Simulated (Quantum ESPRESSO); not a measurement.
**EuCd: a ladder in cutoff, mesh and threshold together**

Aim: see how far moments and order energies of EuCd move with cutoff, mesh and threshold together, and what each rung costs.

Main program and level: Quantum ESPRESSO 7.5; PBE; plane waves with SSSP 1.3 efficiency PBE potentials, no spin-orbit coupling (settings of the first rung).

**1. Starting point**

It takes space group Pm-3m (No. 221, cubic). Conventional cell: a = 3.917 Å, b = 3.917 Å, c = 3.917 Å, α = 90.00°, β = 90.00°, γ = 90.00°. Nearest to Eu lie 8 Cd at 3.39 Å. Nearest to Cd lie 8 Eu at 3.39 Å. Farther neighbours are not listed.

The cell comes from Materials Project 2023-11-01, a database of computed structures, and need not be the stable phase.

**2. Rung 1, start ferro +**

ASE passes magmoms on as starting_magnetization. pw.x reads values of 1 or more as Bohr magnetons; where all are smaller, it reads them as fractions of the valence charge.

Contents of pw.py:

```python
from ase import Atoms
from ase.calculators.espresso import Espresso, EspressoProfile

atoms = Atoms(['Eu', 'Cd'],
    cell=[[3.91685441, 0.0, 0.0],
         [0.0, 3.91685441, 0.0],
         [0.0, 0.0, 3.91685441]],
    scaled_positions=[[0.5, 0.5, 0.5],
         [0.0, 0.0, 0.0]],
    pbc=True,
    magmoms=[7.0, 0.0])
input_data = {
    'control': {'calculation': 'scf', 'prefix': 'pwscf', 'outdir': './tmp', 'disk_io': 'nowf'},
    'system': {'ecutwfc': 33.0, 'ecutrho': 264.0, 'nbnd': 25, 'occupations': 'smearing', 'smearing': 'fd', 'degauss': 0.00999582, 'nspin': 2},
    'electrons': {'conv_thr': 2e-06, 'electron_maxstep': 150, 'mixing_beta': 0.3},
}
atoms.calc = Espresso(
    profile=EspressoProfile(command='mpirun -n 4 pw.x -nk 4', pseudo_dir='pseudo'),
    pseudopotentials={'Eu': 'Eu.paw.z_17.atompaw.wentzcovitch.v1.2.upf', 'Cd': 'Cd.pbe-dn-rrkjus_psl.0.3.1.UPF'},
    input_data=input_data,
    kpts=(4, 4, 4),
    koffset=(0, 0, 0))
atoms.get_potential_energy()
energy = atoms.calc.results['free_energy']
print(f'free energy: {energy:.6f} eV')
print('site moments (muB):', atoms.get_magnetic_moments().round(3))
```

On the command line:

```
$ OMP_NUM_THREADS=1 python3 pw.py > pw.log
```

What it wrote:

```text
free energy: -10406.066538 eV
site moments (muB): [6.862 0.089]

--- espresso.pwo ---
Program PWSCF v.7.5 starts

Warning: card &CELL ignored
Warning: card &FCP ignored
Warning: card &RISM ignored

     file Eu.paw.z_17.atompaw.wentzcovitch.v1.2.upf: wavefunction(s)  6S 0P 5D 0D 4F 0F renormalized
     file Cd.pbe-dn-rrkjus_psl.0.3.1.UPF: wavefunction(s)  4D renormalized
     Message from routine setup:
     using ibrav=0 with symmetry is DISCOURAGED, use correct ibrav instead

     K-points division:     npool     =       4
     Subspace diagonalization in iterative solution of the eigenvalue problem:

     bravais-lattice index     =            0
     lattice parameter (alat)  =       7.4018  a.u.
     unit-cell volume          =     405.5168 (a.u.)^3
     number of atoms/cell      =            2
     number of atomic types    =            2
     number of electrons       =        29.00
     number of Kohn-Sham states=           25
     kinetic-energy cutoff     =      33.0000  Ry
     charge density cutoff     =     264.0000  Ry
     scf convergence threshold =      2.0E-06
     mixing beta               =       0.3000
     number of iterations used =            8  plain     mixing
     Exchange-correlation= PBE
                           (   1   4   3   4   0   0   0)

     celldm(1)=   7.401782  celldm(2)=   0.000000  celldm(3)=   0.000000
     celldm(4)=   0.000000  celldm(5)=   0.000000  celldm(6)=   0.000000

     crystal axes: (cart. coord. in units of alat)
               a(1) = (   1.000000   0.000000   0.000000 )
               a(2) = (   0.000000   1.000000   0.000000 )
               a(3) = (   0.000000   0.000000   1.000000 )

     reciprocal axes: (cart. coord. in units 2 pi/alat)
               b(1) = (  1.000000  0.000000  0.000000 )
               b(2) = (  0.000000  1.000000  0.000000 )
               b(3) = (  0.000000  0.000000  1.000000 )

     PseudoPot. # 1 for Eu read from file:
     Eu.paw.z_17.atompaw.wentzcovitch.v1.2.upf
     Pseudo is Projector augmented-wave + core cor, Zval = 17.0

     PseudoPot. # 2 for Cd read from file:
     Cd.pbe-dn-rrkjus_psl.0.3.1.UPF
     Pseudo is Ultrasoft + core correction, Zval = 12.0

     atomic species   valence    mass     pseudopotential
     Eu               17.00   151.96400     Eu( 1.00)
     Cd               12.00   112.41400     Cd( 1.00)

     Starting magnetic structure
     atomic species   magnetization
     Eu              0.412
     Cd              0.000

     48 Sym. Ops., with inversion, found

   Cartesian axes

     site n.     atom                  positions (alat units)
         1        Eu     tau(   1) = (   0.5000000   0.5000000   0.5000000  )
         2        Cd     tau(   2) = (   0.0000000   0.0000000   0.0000000  )

     number of k points=    10  Fermi-Dirac smearing, width (Ry)=  0.0100
                       cart. coord. in units 2pi/alat
        k(    1) = (   0.0000000   0.0000000   0.0000000), wk =   0.0156250
        k(    2) = (   0.0000000   0.0000000   0.2500000), wk =   0.0937500
        k(    3) = (   0.0000000   0.0000000  -0.5000000), wk =   0.0468750
        k(    4) = (   0.0000000   0.2500000   0.2500000), wk =   0.1875000
        k(    5) = (   0.0000000   0.2500000  -0.5000000), wk =   0.1875000
        [... 5 further k-points ...]

     Dense  grid:    29423 G-vectors     FFT dimensions: (  40,  40,  40)

     Smooth grid:    10395 G-vectors     FFT dimensions: (  27,  27,  27)

     Generating pointlists ...
     new r_m :   0.3572 (alat units)  2.6442 (a.u.) for type    1
     new r_m :   0.3572 (alat units)  2.6442 (a.u.) for type    2

     Initial potential from superposition of free atoms

     starting charge      28.9904, renormalised to      29.0000
     Starting wfcs are   41 randomized atomic wfcs
     Checking if some PAW data can be deallocated...

     Self-consistent Calculation

     iteration #  1     ecut=    33.00 Ry     beta= 0.30
     Davidson diagonalization with overlap
     ethr =  1.00E-02,  avg # of iterations =  2.6

     total energy              =    -763.75828073 Ry
     estimated scf accuracy    <       1.65770255 Ry

     total magnetization       =     6.39 Bohr mag/cell
     absolute magnetization    =     6.41 Bohr mag/cell

     iteration #  2     ecut=    33.00 Ry     beta= 0.30
     Davidson diagonalization with overlap
     ethr =  5.72E-03,  avg # of iterations =  4.2

     total energy              =    -762.96415902 Ry
     estimated scf accuracy    <      21.76565437 Ry

     total magnetization       =     0.90 Bohr mag/cell
     absolute magnetization    =     1.16 Bohr mag/cell

     [... further iterations left out ...]

     iteration # 14     ecut=    33.00 Ry     beta= 0.30
     Davidson diagonalization with overlap
     ethr =  1.31E-08,  avg # of iterations =  2.7

     total energy              =    -764.83184892 Ry
     estimated scf accuracy    <       0.00001576 Ry

     total magnetization       =     7.33 Bohr mag/cell
     absolute magnetization    =     7.33 Bohr mag/cell

     iteration # 15     ecut=    33.00 Ry     beta= 0.30
     Davidson diagonalization with overlap
     ethr =  1.31E-08,  avg # of iterations =  1.6

     Magnetic moment per site  (integrated on atomic sphere of radius R)
     atom   1 (R=0.357)  charge= 15.2059  magn=  6.8618
     atom   2 (R=0.357)  charge= 11.2618  magn=  0.0892

     End of self-consistent calculation

     [... lines left out ...]
     the Fermi energy is    10.4719 ev

!    total energy              =    -764.83185048 Ry
     estimated scf accuracy    <       0.00000004 Ry
     smearing contrib. (-TS)   =      -0.01593298 Ry
     internal energy E=F+TS    =    -764.81591751 Ry

     The total energy is F=E-TS. E is the sum of the following terms:
     one-electron contribution =    -116.90169920 Ry
     hartree contribution      =      83.27491527 Ry
     xc contribution           =     -64.10599437 Ry
     ewald contribution        =    -210.18447482 Ry
     one-center paw contrib.   =    -456.89866440 Ry

     total magnetization       =     7.32 Bohr mag/cell
     absolute magnetization    =     7.33 Bohr mag/cell

     convergence has been achieved in  15 iterations

=------------------------------------------------------------------------------=
   JOB DONE.
=------------------------------------------------------------------------------=
```

Elapsed: 19 s, on 4 MPI ranks of Intel Xeon Platinum 8488C (Sapphire Rapids), shared host; peak memory 0.72 GiB; 74 s of CPU time.

Spin moment in the atom's sphere by atom:

| atom | spin moment in the atom's sphere (μB) |
| --- | --- |
| Eu1 | 6.86 |
| Cd2 | 0.09 |

This step gave:

```yaml
magnetization: 7.324 μB
final_state: ferromagnetic
```

**3. Rung 1, start antiferro q=(0,1/2,1/2) +-**

The wavevector q is in fractions of the reciprocal vectors of the crystal's primitive cell, as the cells of these inputs are built from it; moments change sign between cells as cos(2π q·R).

Contents of pw.py:

```python
from ase import Atoms
from ase.calculators.espresso import Espresso, EspressoProfile

atoms = Atoms(['Eu', 'Eu', 'Cd', 'Cd'],
    cell=[[3.91685441, 0.0, 0.0],
         [0.0, 7.83370882, 0.0],
         [0.0, 3.91685441, 3.91685441]],
    scaled_positions=[[0.5, 0.0, 0.5],
         [0.5, 0.5, 0.5],
         [0.0, 0.0, 0.0],
         [0.0, 0.5, 0.0]],
    pbc=True,
    magmoms=[7.0, -7.0, 0.0, 0.0])
input_data = {
    'control': {'calculation': 'scf', 'prefix': 'pwscf', 'outdir': './tmp', 'disk_io': 'nowf'},
    'system': {'ecutwfc': 33.0, 'ecutrho': 264.0, 'nbnd': 38, 'occupations': 'smearing', 'smearing': 'fd', 'degauss': 0.00999582, 'nspin': 2},
    'electrons': {'conv_thr': 4e-06, 'electron_maxstep': 150, 'mixing_beta': 0.3},
}
atoms.calc = Espresso(
    profile=EspressoProfile(command='mpirun -n 4 pw.x -nk 4', pseudo_dir='pseudo'),
    pseudopotentials={'Eu': 'Eu.paw.z_17.atompaw.wentzcovitch.v1.2.upf', 'Cd': 'Cd.pbe-dn-rrkjus_psl.0.3.1.UPF'},
    input_data=input_data,
    kpts=(4, 2, 4),
    koffset=(0, 0, 0))
atoms.get_potential_energy()
energy = atoms.calc.results['free_energy']
print(f'free energy: {energy:.6f} eV')
print('site moments (muB):', atoms.get_magnetic_moments().round(3))
```

Contents of espresso.pwi:

```
&CONTROL
   calculation      = 'scf'
   outdir           = './tmp'
   prefix           = 'pwscf'
   disk_io          = 'nowf'
   pseudo_dir       = 'pseudo'
/
&SYSTEM
   nbnd             = 38
   ecutwfc          = 33.0
   ecutrho          = 264.0
   occupations      = 'smearing'
   degauss          = 0.00999582
   smearing         = 'fd'
   nspin            = 2
   starting_magnetization(1) = 7.0
   starting_magnetization(2) = -7.0
   starting_magnetization(3) = 0.0
   ntyp             = 3
   nat              = 4
   ibrav            = 0
/
&ELECTRONS
   electron_maxstep = 150
   conv_thr         = 4e-06
   mixing_beta      = 0.3
/
&IONS
/
&CELL
/
&FCP
/
&RISM
/
ATOMIC_SPECIES
Eu  151.964 Eu.paw.z_17.atompaw.wentzcovitch.v1.2.upf
Eu1 151.964 Eu.paw.z_17.atompaw.wentzcovitch.v1.2.upf
Cd  112.414 Cd.pbe-dn-rrkjus_psl.0.3.1.UPF

K_POINTS automatic
4 2 4  0 0 0

CELL_PARAMETERS angstrom
3.91685441000000 0.00000000000000 0.00000000000000
0.00000000000000 7.83370882000000 0.00000000000000
0.00000000000000 3.91685441000000 3.91685441000000

ATOMIC_POSITIONS angstrom
Eu  1.9584272050 1.9584272050 1.9584272050  
Eu1 1.9584272050 5.8752816150 1.9584272050  
Cd  0.0000000000 0.0000000000 0.0000000000  
Cd  0.0000000000 3.9168544100 0.0000000000
```

On the command line:

```
$ OMP_NUM_THREADS=1 python3 pw.py > pw.log
```

What it wrote:

```text
     [... lines left out ...]
free energy: -20812.158316 eV
site moments (muB): [ 6.84  -6.839  0.     0.   ]
--- espresso.pwo ---
Program PWSCF v.7.5 starts
     [... lines left out ...]
     number of atoms/cell      =            4
     [... lines left out ...]
     number of electrons       =        58.00
     number of Kohn-Sham states=           38
     kinetic-energy cutoff     =      33.0000  Ry
     charge density cutoff     =     264.0000  Ry
     scf convergence threshold =      4.0E-06
     [... lines left out ...]
     16 Sym. Ops., with inversion, found ( 8 have fractional translation)
     [... lines left out ...]
     number of k points=    12  Fermi-Dirac smearing, width (Ry)=  0.0100
     [... lines left out ...]
     iteration # 15     ecut=    33.00 Ry     beta= 0.30
     [... lines left out ...]
     Magnetic moment per site  (integrated on atomic sphere of radius R)
     atom   1 (R=0.357)  charge= 15.2050  magn=  6.8405
     atom   2 (R=0.357)  charge= 15.2050  magn= -6.8393
     atom   3 (R=0.357)  charge= 11.2645  magn=  0.0002
     atom   4 (R=0.357)  charge= 11.2645  magn=  0.0002
     [... lines left out ...]
     the Fermi energy is    10.4586 ev
!    total energy              =   -1529.66555608 Ry
     estimated scf accuracy    <       0.00000094 Ry
     smearing contrib. (-TS)   =      -0.02890571 Ry
     [... lines left out ...]
     total magnetization       =     0.00 Bohr mag/cell
     absolute magnetization    =    14.41 Bohr mag/cell
     convergence has been achieved in  15 iterations
```

It took 54 s on 4 MPI ranks; peak memory 1.1 GiB; 3.6 min of CPU time.

Spin moment in the atom's sphere by atom:

| atom | spin moment in the atom's sphere (μB) |
| --- | --- |
| Eu1 | 6.84 |
| Eu2 | -6.84 |
| Cd3 | 0.00 |
| Cd4 | 0.00 |

Read from the output:

```yaml
magnetization: 0 μB
final_state: antiferromagnetic
```

**4. Rung 2, start ferro +**

Contents of pw.py:

```python
from ase import Atoms
from ase.calculators.espresso import Espresso, EspressoProfile

atoms = Atoms(['Eu', 'Cd'],
    cell=[[3.91685441, 0.0, 0.0],
         [0.0, 3.91685441, 0.0],
         [0.0, 0.0, 3.91685441]],
    scaled_positions=[[0.5, 0.5, 0.5],
         [0.0, 0.0, 0.0]],
    pbc=True,
    magmoms=[7.0, 0.0])
input_data = {
    'control': {'calculation': 'scf', 'prefix': 'pwscf', 'outdir': './tmp', 'disk_io': 'nowf'},
    'system': {'ecutwfc': 45.0, 'ecutrho': 360.0, 'nbnd': 25, 'occupations': 'smearing', 'smearing': 'fd', 'degauss': 0.00999582, 'nspin': 2},
    'electrons': {'conv_thr': 2e-07, 'electron_maxstep': 150, 'mixing_beta': 0.3},
}
atoms.calc = Espresso(
    profile=EspressoProfile(command='mpirun -n 4 pw.x -nk 4', pseudo_dir='pseudo'),
    pseudopotentials={'Eu': 'Eu.paw.z_17.atompaw.wentzcovitch.v1.2.upf', 'Cd': 'Cd.pbe-dn-rrkjus_psl.0.3.1.UPF'},
    input_data=input_data,
    kpts=(6, 6, 6),
    koffset=(0, 0, 0))
atoms.get_potential_energy()
energy = atoms.calc.results['free_energy']
print(f'free energy: {energy:.6f} eV')
print('site moments (muB):', atoms.get_magnetic_moments().round(3))
```

On the command line:

```
$ OMP_NUM_THREADS=1 python3 pw.py > pw.log
```

What it wrote:

```text
     [... lines left out ...]
free energy: -10406.246524 eV
site moments (muB): [6.758 0.021]
--- espresso.pwo ---
Program PWSCF v.7.5 starts
     [... lines left out ...]
     number of atoms/cell      =            2
     [... lines left out ...]
     number of electrons       =        29.00
     number of Kohn-Sham states=           25
     kinetic-energy cutoff     =      45.0000  Ry
     charge density cutoff     =     360.0000  Ry
     scf convergence threshold =      2.0E-07
     [... lines left out ...]
     48 Sym. Ops., with inversion, found
     [... lines left out ...]
     number of k points=    20  Fermi-Dirac smearing, width (Ry)=  0.0100
     [... lines left out ...]
     iteration # 16     ecut=    45.00 Ry     beta= 0.30
     [... lines left out ...]
     Magnetic moment per site  (integrated on atomic sphere of radius R)
     atom   1 (R=0.357)  charge= 15.1882  magn=  6.7582
     atom   2 (R=0.357)  charge= 11.2676  magn=  0.0213
     [... lines left out ...]
     the Fermi energy is    10.3869 ev
!    total energy              =    -764.84507924 Ry
     estimated scf accuracy    <       0.00000002 Ry
     smearing contrib. (-TS)   =      -0.01379097 Ry
     [... lines left out ...]
     total magnetization       =     6.98 Bohr mag/cell
     absolute magnetization    =     6.99 Bohr mag/cell
     convergence has been achieved in  16 iterations
```

Run time: 27 s. Hardware: 4 MPI ranks; peak memory 0.99 GiB; 1.7 min of CPU time.

Numbers from this step:

```yaml
magnetization: 6.98 μB
final_state: ferromagnetic
largest_moment: 6.758 μB
```

**5. Rung 2, start antiferro q=(0,1/2,1/2) +-**

Contents of pw.py:

```python
from ase import Atoms
from ase.calculators.espresso import Espresso, EspressoProfile

atoms = Atoms(['Eu', 'Eu', 'Cd', 'Cd'],
    cell=[[3.91685441, 0.0, 0.0],
         [0.0, 7.83370882, 0.0],
         [0.0, 3.91685441, 3.91685441]],
    scaled_positions=[[0.5, 0.0, 0.5],
         [0.5, 0.5, 0.5],
         [0.0, 0.0, 0.0],
         [0.0, 0.5, 0.0]],
    pbc=True,
    magmoms=[7.0, -7.0, 0.0, 0.0])
input_data = {
    'control': {'calculation': 'scf', 'prefix': 'pwscf', 'outdir': './tmp', 'disk_io': 'nowf'},
    'system': {'ecutwfc': 45.0, 'ecutrho': 360.0, 'nbnd': 38, 'occupations': 'smearing', 'smearing': 'fd', 'degauss': 0.00999582, 'nspin': 2},
    'electrons': {'conv_thr': 4e-07, 'electron_maxstep': 150, 'mixing_beta': 0.3},
}
atoms.calc = Espresso(
    profile=EspressoProfile(command='mpirun -n 4 pw.x -nk 4', pseudo_dir='pseudo'),
    pseudopotentials={'Eu': 'Eu.paw.z_17.atompaw.wentzcovitch.v1.2.upf', 'Cd': 'Cd.pbe-dn-rrkjus_psl.0.3.1.UPF'},
    input_data=input_data,
    kpts=(6, 3, 6),
    koffset=(0, 0, 0))
atoms.get_potential_energy()
energy = atoms.calc.results['free_energy']
print(f'free energy: {energy:.6f} eV')
print('site moments (muB):', atoms.get_magnetic_moments().round(3))
```

On the command line:

```
$ OMP_NUM_THREADS=1 python3 pw.py > pw.log
```

What it wrote:

```text
     [... lines left out ...]
free energy: -20812.547682 eV
site moments (muB): [ 6.81  -6.811  0.     0.   ]
--- espresso.pwo ---
Program PWSCF v.7.5 starts
     [... lines left out ...]
     number of atoms/cell      =            4
     [... lines left out ...]
     number of electrons       =        58.00
     number of Kohn-Sham states=           38
     kinetic-energy cutoff     =      45.0000  Ry
     charge density cutoff     =     360.0000  Ry
     scf convergence threshold =      4.0E-07
     [... lines left out ...]
     16 Sym. Ops., with inversion, found ( 8 have fractional translation)
     [... lines left out ...]
     number of k points=    24  Fermi-Dirac smearing, width (Ry)=  0.0100
     [... lines left out ...]
     iteration # 21     ecut=    45.00 Ry     beta= 0.30
     [... lines left out ...]
     Magnetic moment per site  (integrated on atomic sphere of radius R)
     atom   1 (R=0.357)  charge= 15.1899  magn=  6.8105
     atom   2 (R=0.357)  charge= 15.1903  magn= -6.8109
     atom   3 (R=0.357)  charge= 11.2671  magn=  0.0000
     atom   4 (R=0.357)  charge= 11.2671  magn=  0.0000
     [... lines left out ...]
     the Fermi energy is    10.3758 ev
!    total energy              =   -1529.69417396 Ry
     estimated scf accuracy    <       0.00000007 Ry
     smearing contrib. (-TS)   =      -0.02509862 Ry
     [... lines left out ...]
     total magnetization       =    -0.00 Bohr mag/cell
     absolute magnetization    =    14.28 Bohr mag/cell
     convergence has been achieved in  21 iterations
```

The job ended after 2 min (4 MPI ranks; peak memory 1.5 GiB).

Read from the output:

| Quantity | Value |
| --- | --- |
| magnetization | 0 μB |
| final state | antiferromagnetic |
| largest moment | 6.811 μB |

(Continued in part 2 of 2.)

[Logs and program files are shortened in this print: banners, set-up blocks, solver, clock and traceback lines can be left out without a mark of their own.]

[Logs are printed without paths, hosts, clocks, repeated set-up lines and the standing remarks that a program may print on its own settings, such as how far it seeks lower states.]

[Hosts, paths, dates, database ids (printed as entryN), source tags and the programs' standing remarks are cut or masked in the printed files.]

[Where a cell is said to come from a database of computed structures, the database is the Materials Project.]
